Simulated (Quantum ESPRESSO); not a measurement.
Computed results, one entry a study.

```
Bands by layer and vacuum level of monolayer Sc2CCl2
1.0
     3.37794    0.00000    0.00000
    -1.68897    2.92538    0.00000
     0.00000    0.00000   20.79104
Cl Sc C
2 2 1
Direct
  0.33333 0.66667 0.63796
  0.66667 0.33333 0.36204
  0.66667 0.33333 0.55858
  0.33333 0.66667 0.44142
  0.00000 0.00000 0.50000
# method: DFT, PBEsol, plane waves, ultrasoft GBRV pseudopotentials, scalar-relativistic
# program: Quantum ESPRESSO 7.5
# settings of one run: cutoff 544.2 eV, 12×12×1 k-mesh, fd occupations, smearing width 0.02 eV, gbrv-pbesol-1.5, 28 bands, photon energies (21.2, 100, 1486.7, 5950) eV, gaussian fwhm 0.45 eV, lorentzian fwhm at zero 0.1 eV, lorentzian slope 0.08 eV per eV, sample temperature 77 K, light unpolarised, analyser angle 45 deg from the beam (unpolarised) or the polarisation (linear), emission gaussian fwhm 0.3 eV, emission angle 30 deg from the normal, DOS method Gaussian
# notes: At 1486.7 eV the valence spectrum has its highest listed peak within 13 eV at 3.7 eV (Cl 3p), and the deeper Sc 3p line at 26.7 eV is higher still (without the spin–orbit splitting that a measurement shows). The affinity uses the Kohn–Sham gap, which is too small, so the true affinity is lower and the true ionisation potential usually higher.
# ionisation potential: 5.88 eV
# electron affinity (Kohn–Sham): 5.12 eV
```

Measured cost of this study's runs, whether or not they are used above (Sc2CCl2, 5 atoms, cutoff 544.2 eV), on shared hosts:

| program | run | level | k-mesh | hardware | runs | wall time |
| --- | --- | --- | --- | --- | --- | --- |
| Quantum ESPRESSO's pw.x | SCF | PBEsol | 12×12×4 | 4 MPI ranks of Intel Xeon Platinum 8259CL at 2.50GHz (Skylake/Cascade Lake) | 1 | 40 s |
| Quantum ESPRESSO's pw.x | cell relaxation | PBEsol+D3(BJ) | 6×6×1 | 4 MPI ranks of Intel Xeon Platinum 8259CL at 2.50GHz (Skylake/Cascade Lake) | 1 | 3.2 min |
| Quantum ESPRESSO's pw.x | SCF | PBEsol | 12×12×1 | 4 MPI ranks of Intel Xeon Platinum 8259CL at 2.50GHz (Skylake/Cascade Lake) | 2 | 39 to 54 s each |
| Quantum ESPRESSO's pp.x and average.x | post-processing | PBEsol | 12×12×1 | 1 thread of Intel Xeon Platinum 8259CL at 2.50GHz (Skylake/Cascade Lake) | 2 | 4.1 to 4.2 s each |
| Quantum ESPRESSO's projwfc.x | projections | PBEsol | 12×12×1 | 4 MPI ranks of Intel Xeon Platinum 8259CL at 2.50GHz (Skylake/Cascade Lake) | 2 | 2 s each |
| Quantum ESPRESSO's pw.x | bands at fixed density | PBEsol | – | 4 MPI ranks of Intel Xeon Platinum 8259CL at 2.50GHz (Skylake/Cascade Lake) | 2 | 37 to 54 s each |

Each time is that of one step. Some steps read the files of earlier runs, which need not all be listed here.

[Logs are printed without paths, hosts, clocks, repeated set-up lines and the standing remarks that a program may print on its own settings, such as how far it seeks lower states.]

[Hosts, paths, dates, database ids (printed as entryN), source tags and the programs' standing remarks are cut or masked in the printed files.]

[Maps of the electrostatic potential energy from the unnamed code leave out the sawtooth potential of an applied field or a dipole correction, so their vacuum need not be flat; work functions include it.]
